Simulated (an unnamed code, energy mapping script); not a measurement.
# EuO: energy mapping under RPBE+U (6 eV)

Wanted: the magnetic order of EuO, its couplings and an estimate of its ordering temperature, by RPBE+U (6 eV).

Calculated with the unnamed code; RPBE with U = 6 eV on Eu f, ortho-atomic projectors; plane waves, U on orthogonalised atomic orbitals unless named otherwise, collinear spin, no spin–orbit coupling.

Experimental background.

“Growth of EuO single crystals at reduced temperatures” (2016, arxiv:1611.07465) quotes from earlier work for EuO, rock salt (undoped EuO, earlier literature): ordering temperature (Curie temperature of pristine EuO) 69 K [literature value quoted for comparison].

## Step 1: Starting point

It takes space group Fm-3m (No. 225, cubic). The conventional cell has a = 5.144 Å, b = 5.144 Å, c = 5.144 Å, α = 90.00°, β = 90.00°, γ = 90.00°. Nearest to Eu lie 6 O at 2.57 Å. O has 6 Eu at 2.57 Å nearest. Farther neighbours and most contacts between anions are not listed.

Coordinates:

```cif
data_structure
_symmetry_space_group_name_H-M 'P 1'
_symmetry_Int_Tables_number 1
_cell_length_a 3.6373
_cell_length_b 3.6373
_cell_length_c 3.6373
_cell_angle_alpha 60.000
_cell_angle_beta 60.000
_cell_angle_gamma 60.000
_cell_volume 34.03
loop_
_atom_site_label
_atom_site_type_symbol
_atom_site_fract_x
_atom_site_fract_y
_atom_site_fract_z
_atom_site_occupancy
Eu1 Eu 0.00000 0.00000 0.00000 1
O2 O 0.50000 0.50000 0.50000 1
```

The U corrects the self-interaction that lets semilocal functionals spread d and f electrons too far. Its value here is typed, not computed.

## Step 2: Seed run in the crystal's own cell

A corrected shell can settle in several orbital fillings. One parallel run, with an occupation width a fifth wider than the orders use, therefore is to supply the occupation matrices. All orders start from them.

Contents of input.yaml:

```yaml
crystal:
  lattice:
    - [0.0, 2.57195, 2.57195]
    - [2.57195, 0.0, 2.57195]
    - [2.57195, 2.57195, 0.0]
  atoms:
    - { symbol: Eu, position: [0.0, 0.0, 0.0], spin: 7.0 }
    - { symbol: O, position: [0.5, 0.5, 0.5] }
magnetization:
  spin_polarized: true
kpoints:
  mp_grid: { grid: [9, 9, 9] }
hamiltonian:
  xc: rpbe
  hubbard:
    sites: [{ species: Eu, l: f, u_eff: 6.0 }]
    projectors: ortho-atomic
scf:
  occupations: { method: fermi_dirac, width: 0.06 }
output:
  eigenvalues: true
```

Launch:

```sh
$ dft run input.yaml --threads 4 --pin off --max-ram 8192MiB --backend cpu --events-out ev --progress --plain --runs-dir out
```

Numbers of over 12 decimals in the logs are rounded to 6 here.

Output:

```text
Engine: dft, aarch64-unknown-linux-gnu
Pseudopotentials: kind: paw
Pseudopotential: Eu, paw, valence charge 17, recommended cutoff 420 eV (normal), Eu.paw
Pseudopotential: O, paw, valence charge 6, recommended cutoff 420 eV (normal), O.paw
Functional definition: RPBE
  parameter kappa = 0.804
  parameter beta = 0.066725
  exchange = rpbe_x(kappa = kappa, mu = beta*pi^2/3)
  correlation = pbe_c(beta = beta)
Crystal: 2 atoms, lattice volume = 34.027 Å³
Basis set: ecut = 420 eV, 645 PW (Γ)
Bands: 22, of which v1, the nominal top of the filled ones, is band 12 counted from 1 (11 counted from 0)
Symmetry: 48 space group operations
Space group: Fm-3m (ITA 225), of the structure as read, at distance tolerance 3.2e-5 Å
Magnetic group: BNS 225.116 (UNI 1618), of the structure as read, at distance tolerance 3.2e-5 Å
k-points: 35 of 729
Non-local potential: Eu, projectors of the file, l = 0: 3, l = 1: 2, l = 2: 2, l = 3: 3
Non-local potential: O, projectors of the file, l = 0: 2, l = 1: 2, l = 2: 1
PAW form: soft (Blöchl's): semilocal exchange-correlation on the pseudo side does not see the compensation charge
PAW frozen core: Eu, regenerated for the run's functional, and the local potential with it (the file was generated under x = pbe(κ = 0.804, μ = 0.219515), c = pbe(β = 0.066725))
PAW frozen core: O, regenerated for the run's functional, and the local potential with it (the file was generated under x = pbe(κ = 0.804, μ = 0.219515), c = pbe(β = 0.066725))
PAW one-centre angular grid: Eu, 590 points (default); XC on 64 Gauss nodes
PAW one-centre angular grid: O, 110 points (default); XC on 64 Gauss nodes
Initial density: superposition of atomic densities (chi_scale 0.1, normalization cell)
Initial wavefunctions: pseudopotential atomic-orbital guess
Functional: x = rpbe, c = pbe(β = 0.066725)
SCF iter   1: F=—  HF=-9348.835774 eV  |F-HF|=—  |Δ(HF+E_count)|=         —  Δρ=8.13e-2 (↑8.13e-2 ↓7.17e-2)  dr2=6.53e0  dr2_m=4.55e-1  M=6.977 μB ∫|m|=7.033 μB  β_m=0.30  ethr=3.10e-3  ⟨swp⟩=5.5  Hψ=6736  notcnv=0  defer=18
preconditioner: auto → Kerker (q_TF=auto, 2.556 Å⁻¹)  [metal: Δε(μ)=0.155 eV  Ē_g=16.839 eV  σ=0.060 eV  W_gap=0.45  n_scr=14 (ndim 8)  ℏωp=29.2 eV  f_vac=0.000  D(μ)=0.16/eV (n_scr^D=0)]
spin=Collinear: Kerker preconditioning applied to the charge; magnetization (m = ρ↑ − ρ↓) channel mixes plain (no charge-response kernel on spin).
SCF iter   2: F=—  HF=-9347.969665 eV  |F-HF|=—  |Δ(HF+E_count)|=   8.66e-1  Δρ=4.57e-2 (↑4.57e-2 ↓3.85e-2)  dr2=1.80e0  dr2_m=2.16e-1  M=6.992 μB ∫|m|=7.092 μB  β_m=0.45  ethr=3.10e-3  ⟨swp⟩=2.8  Hψ=3529  notcnv=0
[...]
SCF iter   3: F=—  HF=-9349.015639 eV  |F-HF|=—  |Δ(HF+E_count)|=   3.04e-5  Δρ=5.49e-5 (↑3.83e-5 ↓5.49e-5)  dr2=1.79e-6  dr2_m=1.60e-7  M=7.000 μB ∫|m|=7.206 μB  β_m=0.30  ethr=5.43e-9  ⟨swp⟩=2.5  Hψ=2562  notcnv=0
SCF iter   4: F=—  HF=-9349.015638 eV  |F-HF|=—  |Δ(HF+E_count)|=   2.50e-7  Δρ=2.60e-5 (↑2.60e-5 ↓1.69e-5)  dr2=8.76e-8  dr2_m=1.08e-7  M=7.000 μB ∫|m|=7.206 μB  β_m=0.30  ethr=4.35e-10  ⟨swp⟩=3.5  Hψ=6114  notcnv=0
iter 5 met the thresholds in force, and the SCF goes on: an eigenvalue changes by 0.82 meV, over its tolerance of 0.50 meV (output.eigenvalues, Limitations)
SCF iter   5: F=-9349.015638 eV  HF=-9349.015638 eV  |F-HF|=1.11e-7  |Δ(HF+E_count)|=   7.32e-8  Δρ=2.03e-5 (↑2.03e-5 ↓1.63e-5)  dr2=2.54e-8  dr2_m=8.26e-8  M=7.000 μB ∫|m|=7.206 μB  β_m=0.65  ethr=3.81e-10  ⟨swp⟩=2.5  Hψ=3381  notcnv=0
SCF iter   6: F=-9349.015639 eV  HF=-9349.015639 eV  |F-HF|=3.92e-9  |Δ(HF+E_count)|=   1.59e-7  Δρ=4.26e-6 (↑4.08e-6 ↓4.26e-6)  dr2=8.10e-10  dr2_m=5.10e-9  M=7.000 μB ∫|m|=7.206 μB  ethr=1.10e-10  ⟨swp⟩=1.5  Hψ=4401  notcnv=0
SCF 1 converged in 6 iterations: F = -9349.015639 eV  dr2 = 8.10e-10
[...]
SCF converged after 15 iterations (9 of them in the search for the orbital order of the open f shells)
an eigenvalue changed by more than its tolerance at an iteration that met the thresholds in force, so the SCF went on 1 time: the last check found none over its tolerance
Magnetization: 7.0000 μB (15.0000 up, 8.0000 down)
Absolute magnetization: 7.2059 μB (∫|ρ↑−ρ↓|, with the PAW one-centre terms)
Spin contamination: 0.0144 ħ² per cell (⟨S²⟩ above its minimum at these occupations)
Per-site moments (μB) at R_I (Å): [(6.769605, 1.060929), (-0.090931, 1.060929)]
Free energy (F): -9349.015639 eV
Harris-Foulkes:  -9349.015639 eV  (|F-HF|=3.92e-9)
Internal energy: -9349.015360 eV  (E = F + TS)
E sigma→0 (E₀):  -9349.015499 eV
Entropy (-TS):   -0.000278 eV (-0.139 meV/atom)
Fermi energy:    13.119360 eV
--- Per-component energies (eV) ---
  E_band       = 58.031842
  E_kinetic    = 528.312303
  E_local      = -1968.748022  (includes V_loc(G=0)·N_el)
  E_nonlocal   = 526.206709
  E_hartree    = 776.223846
  E_xc         = -253.393891
  E_vxc        = -299.292960  (∫ρ·V_xc dr)
  E_hubbard    = 0.242692  (on-site DFT+U / exact-exchange correction)
  E_vhub       = -20.382494  (the Hubbard potential's part of the band-sum identity)
  E_paw        = -6560.916888  (= ΣΔE_a)
  E_vpaw       = -260.512992  (= ΣTr[D̂ρ^β])
  E_aug_tail   = 0.002386  (compensation charges beyond the density's cutoff)
  E_ewald      = -2396.794917
  E_core_change = -0.149577  (= ΣΔE_core)
  E_smearing   = -0.000278  (= −TS)
  E_closure    = 0.000000  (closes the sum)
  Σ components = -9349.015639   (vs F -9349.015639, Δ=0.00e0)
--- Band table (eV; the first three rows and the last of 70) ---
  k-point 0 ↑: bands = [... 8 lower, 11.7221, 12.1639, 12.1639, 12.1639, 12.9231, 12.9231, 12.9231, 14.1590, ... 6 higher]
  k-point 1 ↑: bands = [... 8 lower, 11.7378, 12.1228, 12.1228, 12.1650, 12.7001, 12.7735, 12.7735, 14.8015, ... 6 higher]
  k-point 2 ↑: bands = [... 8 lower, 11.7830, 12.0348, 12.0348, 12.1678, 12.4047, 12.4815, 12.4815, 16.1337, ... 6 higher]
  k-point 34 ↓: bands = [... 8 lower, 16.5107, 17.5802, 19.8054, 22.0323, 22.2815, 22.3512, 22.7870, 22.8095, ... 6 higher]
Occupation matrices written to <dir>
```

Run time: 3.6 s. Hardware: 4 threads of Arm Neoverse V1, shared host; peak memory 0.39 GiB.

Read from the output:

| Quantity | Value |
| --- | --- |
| final state | ferromagnetic |
| electrons in the corrected shells | 6.956 e |
| largest moment | 6.77 μB |

## Step 3: Order 1: parallel, cell A of 4 atoms

The parallel order is the zero of energy for this cell and mesh.

Contents of input.yaml:

```yaml
crystal:
  lattice:
    - [0.0, -2.57195, -2.57195]
    - [-2.57195, 0.0, -2.57195]
    - [2.57195, 2.57195, -5.1439]
  atoms:
    - { symbol: Eu, position: [0.5, 0.5, 0.5], spin: 7.0 }
    - { symbol: Eu, position: [0.0, 0.0, 0.0], spin: 7.0 }
    - { symbol: O, position: [0.75, 0.75, 0.75] }
    - { symbol: O, position: [0.25, 0.25, 0.25] }
magnetization:
  spin_polarized: true
kpoints:
  mp_grid: { grid: [8, 8, 8] }
hamiltonian:
  xc: rpbe
  hubbard:
    sites:
      - { species: Eu, l: f, u_eff: 6.0 }
      - { site: 0, l: f, u_eff: 6.0, starting_ns: [{ spin: up, occupation_matrix: eu1_major }, { spin: down, occupation_matrix: eu1_minor }] }
      - { site: 1, l: f, u_eff: 6.0, starting_ns: [{ spin: up, occupation_matrix: eu1_major }, { spin: down, occupation_matrix: eu1_minor }] }
    projectors: ortho-atomic
    occupation_matrices:
      eu1_major:
        matrix:
          - [0.99, 0.0, 0.0, 0.0, 0.0, 0.0, 0.0]
          - [0.0, 0.992, 0.0, 0.0, 0.0, 0.002, 0.0]
          - [0.0, 0.0, 0.992, 0.0, 0.0, 0.0, -0.002]
          - [0.0, 0.0, 0.0, 0.994, 0.0, 0.0, 0.0]
          - [0.0, 0.0, 0.0, 0.0, 0.988, 0.0, 0.0]
          - [0.0, 0.002, 0.0, 0.0, 0.0, 0.991, 0.0]
          - [0.0, 0.0, -0.002, 0.0, 0.0, 0.0, 0.991]
      eu1_minor:
        matrix:
          - [0.005, 0.0, 0.0, 0.0, 0.0, 0.0, 0.0]
          - [0.0, 0.003, 0.0, 0.0, 0.0, -0.001, 0.0]
          - [0.0, 0.0, 0.003, 0.0, 0.0, 0.0, 0.001]
          - [0.0, 0.0, 0.0, 0.002, 0.0, 0.0, 0.0]
          - [0.0, 0.0, 0.0, 0.0, 0.001, 0.0, 0.0]
          - [0.0, -0.001, 0.0, 0.0, 0.0, 0.003, 0.0]
          - [0.0, 0.0, 0.001, 0.0, 0.0, 0.0, 0.003]
scf:
  occupations: { method: fermi_dirac, width: 0.05 }
output:
  eigenvalues: true
```

Output:

```text
Warning: crystal.symmetry: narrowed to the stabiliser of the occupation matrices — unitary ops 24 → 8; lowered by the specified shells (site 0, l: f), (site 1, l: f); largest admitted image defect 1.3e-15, smallest excluded 1.0e-3 — at a rounding scale rather than a splitting's, so precision (not physics) most likely lowered the group: (i) a fixed point transcribed at too few decimals — re-emit the block at full precision (to 7 decimals or more, rounded to nearest) from a symmetrised source (a converged report's `n_mat` / `n_mat_spinor`) (of a frozen-density pass: in the run whose state it reads); [rest of the remark cut]
[...]
Crystal: 4 atoms, lattice volume = 68.053 Å³
Basis set: ecut = 420 eV, 1297 PW (Γ)
Bands: 36, of which v1, the nominal top of the filled ones, is band 23 counted from 1 (22 counted from 0)
Symmetry: 8 space group operations
k-points: 150 of 512
[...]
Starting moments: Σ|m| = 14 μB on 2 of 4 sites
[...]
SCF iter   1: F=—  HF=-18696.125489 eV  |F-HF|=—  |Δ(HF+E_count)|=         —  Δρ=3.52e-1 (↑3.52e-1 ↓2.75e-1)  dr2=1.48e1  dr2_m=5.90e1  M=14.000 μB ∫|m|=14.439 μB  β_m=1.00  ethr=3.10e-3  ⟨swp⟩=5.3  Hψ=38237  notcnv=0  defer=4
[...]
spin=Collinear: Resta preconditioning applied to the charge; magnetization (m = ρ↑ − ρ↓) channel mixes plain (no charge-response kernel on spin).
SCF iter   2: F=—  HF=-18680.775350 eV  |F-HF|=—  |Δ(HF+E_count)|=    1.54e1  Δρ=6.47e-2 (↑6.47e-2 ↓3.39e-2)  dr2=2.91e0  dr2_m=1.07e0  M=14.000 μB ∫|m|=14.375 μB  β_m=1.00  ethr=3.10e-3  ⟨swp⟩=3.4  Hψ=29953  notcnv=0  defer=588
[...]
SCF iter   6: F=—  HF=-18696.447333 eV  |F-HF|=—  |Δ(HF+E_count)|=    1.35e0  Δρ=6.90e-3 (↑6.54e-3 ↓6.90e-3)  dr2=4.04e-3  dr2_m=2.57e-2  M=14.000 μB ∫|m|=14.392 μB  β_m=0.30  ethr=2.46e-5  ⟨swp⟩=3.8  Hψ=25158  notcnv=0  defer=674
[...]
spin-set hold released at iteration 6 (site moments contracting): the magnetisation degrees of freedom join the quasi-Newton model from the next iteration; the mixer history was flushed
SCF iter   7: F=—  HF=-18697.293442 eV  |F-HF|=—  |Δ(HF+E_count)|=   8.46e-1  Δρ=6.39e-3 (↑5.35e-3 ↓6.39e-3)  dr2=2.57e-3  dr2_m=2.02e-2  M=14.000 μB ∫|m|=14.393 μB  β_m=0.64  ethr=8.79e-6  ⟨swp⟩=3.2  Hψ=25232  notcnv=0  defer=694
[...]
SCF iter  14: F=-18698.031193 eV  HF=-18698.031193 eV  |F-HF|=1.21e-8  |Δ(HF+E_count)|=   3.16e-7  Δρ=3.46e-6 (↑3.46e-6 ↓3.27e-6)  dr2=7.64e-9  dr2_m=5.49e-9  M=14.000 μB ∫|m|=14.412 μB  ethr=1.62e-10  ⟨swp⟩=2.3  Hψ=33417  notcnv=0
SCF 1 converged in 14 iterations: F = -18698.031193 eV  dr2 = 7.64e-9
[...]
SCF converged after 14 iterations
[...]
Magnetization: 14.0000 μB (30.0000 up, 16.0000 down)
Absolute magnetization: 14.4118 μB (∫|ρ↑−ρ↓|, with the PAW one-centre terms)
[...]
Per-site moments (μB) at R_I (Å): [(6.769625, 1.060929), (6.769625, 1.060929), (-0.090930, 1.060929), (-0.090930, 1.060929)]
Free energy (F): -18698.031193 eV
[...]
Internal energy: -18698.030919 eV  (E = F + TS)
E sigma→0 (E₀):  -18698.031056 eV
Entropy (-TS):   -0.000274 eV (-0.068 meV/atom)
Fermi energy:    13.091988 eV
[...]
--- Specified on-site occupations, and those of the state reported ---
  electrons in the specified blocks: 13.9160 specified, 13.9120 found
  site 0 (l=f) ↓: largest change of an orbital's occupation 0.0009; electrons 0.0200 specified, 0.0188 found; spectral distance 0.0015
[...]
site 0 (l=f) ↑: largest change of an orbital's occupation 0.0005; electrons 6.9380 specified, 6.9372 found; spectral distance 0.0007
[...]
--- Band table (eV; the first three rows and the last of 300) ---
  k-point 0 ↑: bands = [... 19 lower, 11.8908, 12.1319, 12.1319, 12.1539, 12.1639, 12.1643, 12.1643, 12.1735, ... 9 higher]
  k-point 1 ↑: bands = [... 19 lower, 11.8999, 12.1479, 12.1479, 12.1504, 12.1504, 12.1603, 12.1643, 12.1730, ... 9 higher]
  k-point 2 ↑: bands = [... 19 lower, 11.9257, 12.1136, 12.1136, 12.1653, 12.1720, 12.1867, 12.1980, 12.1980, ... 9 higher]
  k-point 149 ↓: bands = [... 19 lower, 18.7481, 20.3106, 20.3106, 20.7801, 20.7801, 22.1470, 22.1470, 22.3717, ... 9 higher]
Occupation matrices written to <dir>
```

Wall time 24 s (4 threads); peak memory 0.86 GiB; 83 s of CPU time.

Spin moment in the sphere by atom:

```tsv
atom	spin moment in the sphere (μB)
Eu1	6.77
Eu2	6.77
O3	-0.09
O4	-0.09
```

The run ends ferromagnetic.

## Step 4: Run 2 (compensated +−; cell A, 4 atoms)

This order reverses 6 of the 12 neighbours at 3.64 Å, 6 of the 6 neighbours at 5.14 Å and 12 of the 24 neighbours at 6.30 Å, counted for an average magnetic atom.

input.yaml, as its differences from that of step 3:

```diff
@@ -7,3 +7,3 @@
     - { symbol: Eu, position: [0.5, 0.5, 0.5], spin: 7.0 }
-    - { symbol: Eu, position: [0.0, 0.0, 0.0], spin: 7.0 }
+    - { symbol: Eu, position: [0.0, 0.0, 0.0], spin: -7.0 }
     - { symbol: O, position: [0.75, 0.75, 0.75] }
@@ -20,3 +20,3 @@
       - { site: 0, l: f, u_eff: 6.0, starting_ns: [{ spin: up, occupation_matrix: eu1_major }, { spin: down, occupation_matrix: eu1_minor }] }
-      - { site: 1, l: f, u_eff: 6.0, starting_ns: [{ spin: up, occupation_matrix: eu1_major }, { spin: down, occupation_matrix: eu1_minor }] }
+      - { site: 1, l: f, u_eff: 6.0, starting_ns: [{ spin: up, occupation_matrix: eu1_minor }, { spin: down, occupation_matrix: eu1_major }] }
     projectors: ortho-atomic
```

Output:

```text
[...]
Crystal: 4 atoms, lattice volume = 68.053 Å³
Basis set: ecut = 420 eV, 1297 PW (Γ)
Bands: 36, of which v1, the nominal top of the filled ones, is band 23 counted from 1 (22 counted from 0)
Symmetry: 4 space group operations
k-points: 150 of 512
[...]
Starting moments: Σ|m| = 14 μB on 2 of 4 sites
[...]
the translation (0.5, 0.5, 0.5) carries every atom to within crystal.symmetry.tolerance of an atom of its element with the starting moment reversed, but both spin channels are solved: the dense FFT box has an odd point count along it
SCF iter   1: F=—  HF=-18696.397522 eV  |F-HF|=—  |Δ(HF+E_count)|=         —  Δρ=3.17e-1 (↑3.17e-1 ↓3.17e-1)  dr2=1.48e1  dr2_m=5.92e1  M=0.000 μB ∫|m|=14.206 μB  β_m=1.00  ethr=3.10e-3  ⟨swp⟩=5.0  Hψ=36546  notcnv=0  defer=27
[...]
SCF iter  15: F=-18697.987617 eV  HF=-18697.987617 eV  |F-HF|=7.81e-9  |Δ(HF+E_count)|=   1.89e-7  Δρ=1.70e-6 (↑1.35e-6 ↓1.70e-6)  dr2=4.13e-9  dr2_m=5.39e-10  M=0.000 μB ∫|m|=14.079 μB  ethr=1.18e-10  ⟨swp⟩=2.9  Hψ=34388  notcnv=0
SCF 1 converged in 15 iterations: F = -18697.987617 eV  dr2 = 4.13e-9
[...]
SCF converged after 15 iterations
[...]
Magnetization: 0.0000 μB (23.0000 up, 23.0000 down)
Absolute magnetization: 14.0794 μB (∫|ρ↑−ρ↓|, with the PAW one-centre terms)
[...]
Per-site moments (μB) at R_I (Å): [(6.762100, 1.060929), (-6.762096, 1.060929), (-2.9425641398917355e-7, 1.060929), (-2.942564146467348e-7, 1.060929)]
Free energy (F): -18697.987617 eV
[...]
Internal energy: -18697.987615 eV  (E = F + TS)
E sigma→0 (E₀):  -18697.987616 eV
Entropy (-TS):   -0.000002 eV (-0.000 meV/atom)
Fermi energy:    13.192368 eV
[...]
--- Specified on-site occupations, and those of the state reported ---
  electrons in the specified blocks: 13.9160 specified, 13.9304 found
[...]
--- Band table (eV; the first three rows and the last of 300) ---
  k-point 0 ↑: bands = [... 19 lower, 12.2344, 12.5668, 12.6205, 12.6205, 14.6177, 16.4435, 16.5791, 16.5791, ... 9 higher]
  k-point 1 ↑: bands = [... 19 lower, 12.2343, 12.5345, 12.5989, 12.5989, 14.8214, 16.3970, 16.6543, 16.6543, ... 9 higher]
  k-point 2 ↑: bands = [... 19 lower, 12.2344, 12.4759, 12.5489, 12.5489, 15.3576, 16.2950, 16.8657, 16.8657, ... 9 higher]
  k-point 149 ↓: bands = [... 19 lower, 12.1174, 12.1342, 12.2726, 12.4193, 15.1334, 16.0331, 18.0809, 18.5769, ... 9 higher]
Occupation matrices written to <dir>
```

Elapsed: 21 s, on 4 threads; peak memory 0.9 GiB; 83 s of CPU time.

Spin moment in the sphere by atom:

```tsv
atom	spin moment in the sphere (μB)
Eu1	6.76
Eu2	-6.76
O3	0.00
O4	0.00
```

The run ends antiferromagnetic, 21.72 meV a magnetic atom above the parallel order of its cell.

## Step 5: Order 3: parallel, cell B of 4 atoms

The parallel order again, as the reference for this cell.

This run holds the same structure in another cell (c 6.300 → 5.144 Å, α 73.2 → 90.0°, β 73.2 → 90.0°, γ 60.0 → 90.0°).

input.yaml, as its differences from that of step 4:

```diff
@@ -3,9 +3,9 @@
     - [0.0, -2.57195, -2.57195]
-    - [-2.57195, 0.0, -2.57195]
-    - [2.57195, 2.57195, -5.1439]
+    - [0.0, 2.57195, -2.57195]
+    - [5.1439, 0.0, 0.0]
   atoms:
     - { symbol: Eu, position: [0.5, 0.5, 0.5], spin: 7.0 }
-    - { symbol: Eu, position: [0.0, 0.0, 0.0], spin: -7.0 }
-    - { symbol: O, position: [0.75, 0.75, 0.75] }
-    - { symbol: O, position: [0.25, 0.25, 0.25] }
+    - { symbol: Eu, position: [0.0, 0.0, 0.0], spin: 7.0 }
+    - { symbol: O, position: [0.5, 0.5, 0.0] }
+    - { symbol: O, position: [0.0, 0.0, 0.5] }
 magnetization:
@@ -13,3 +13,3 @@
 kpoints:
-  mp_grid: { grid: [8, 8, 8] }
+  mp_grid: { grid: [7, 7, 5] }
 hamiltonian:
@@ -20,3 +20,3 @@
       - { site: 0, l: f, u_eff: 6.0, starting_ns: [{ spin: up, occupation_matrix: eu1_major }, { spin: down, occupation_matrix: eu1_minor }] }
-      - { site: 1, l: f, u_eff: 6.0, starting_ns: [{ spin: up, occupation_matrix: eu1_minor }, { spin: down, occupation_matrix: eu1_major }] }
+      - { site: 1, l: f, u_eff: 6.0, starting_ns: [{ spin: up, occupation_matrix: eu1_major }, { spin: down, occupation_matrix: eu1_minor }] }
     projectors: ortho-atomic
```

Output:

```text
[...]
Crystal: 4 atoms, lattice volume = 68.053 Å³
Basis set: ecut = 420 eV, 1297 PW (Γ)
Bands: 36, of which v1, the nominal top of the filled ones, is band 23 counted from 1 (22 counted from 0)
Symmetry: 16 space group operations
k-points: 48 of 245
[...]
Starting moments: Σ|m| = 14 μB on 2 of 4 sites
[...]
k-point 1 ↑: bands = [... 19 lower, 12.0287, 12.0287, 12.0321, 12.1332, 12.1332, 12.1392, 12.6246, 12.6822, ... 9 higher]
  k-point 2 ↑: bands = [... 19 lower, 12.0278, 12.0278, 12.0673, 12.0673, 12.0744, 12.1155, 12.3115, 12.6866, ... 9 higher]
  k-point 47 ↓: bands = [... 19 lower, 18.0199, 19.7876, 19.8724, 21.7273, 21.8707, 22.2525, 22.2526, 22.2871, ... 9 higher]
Occupation matrices written to <dir>
[key lines of the parts left out:]
SCF converged after 13 iterations
Magnetization: 14.0000 μB (30.0000 up, 16.0000 down)
Free energy (F): -18698.030316 eV
Fermi energy:    13.103376 eV
```

Run time: 7.6 s. Hardware: 4 threads; peak memory 0.51 GiB.

The run ends ferromagnetic. For each magnetic atom its energy differs from the parallel run of the first cell by 0.44 meV, an error that one common reference would have brought in.

(Continued in part 2 of 3.)

[Logs and program files are shortened in this print: banners, set-up blocks, solver, clock and traceback lines can be left out without a mark of their own.]

[Logs are printed without paths, hosts, clocks, repeated set-up lines and the standing remarks that a program may print on its own settings, such as how far it seeks lower states.]

[Hosts, paths, dates, database ids (printed as entryN), source tags and the programs' standing remarks are cut or masked in the printed files.]

[Where a cell is said to come from a database of computed structures, the database is the Materials Project.]
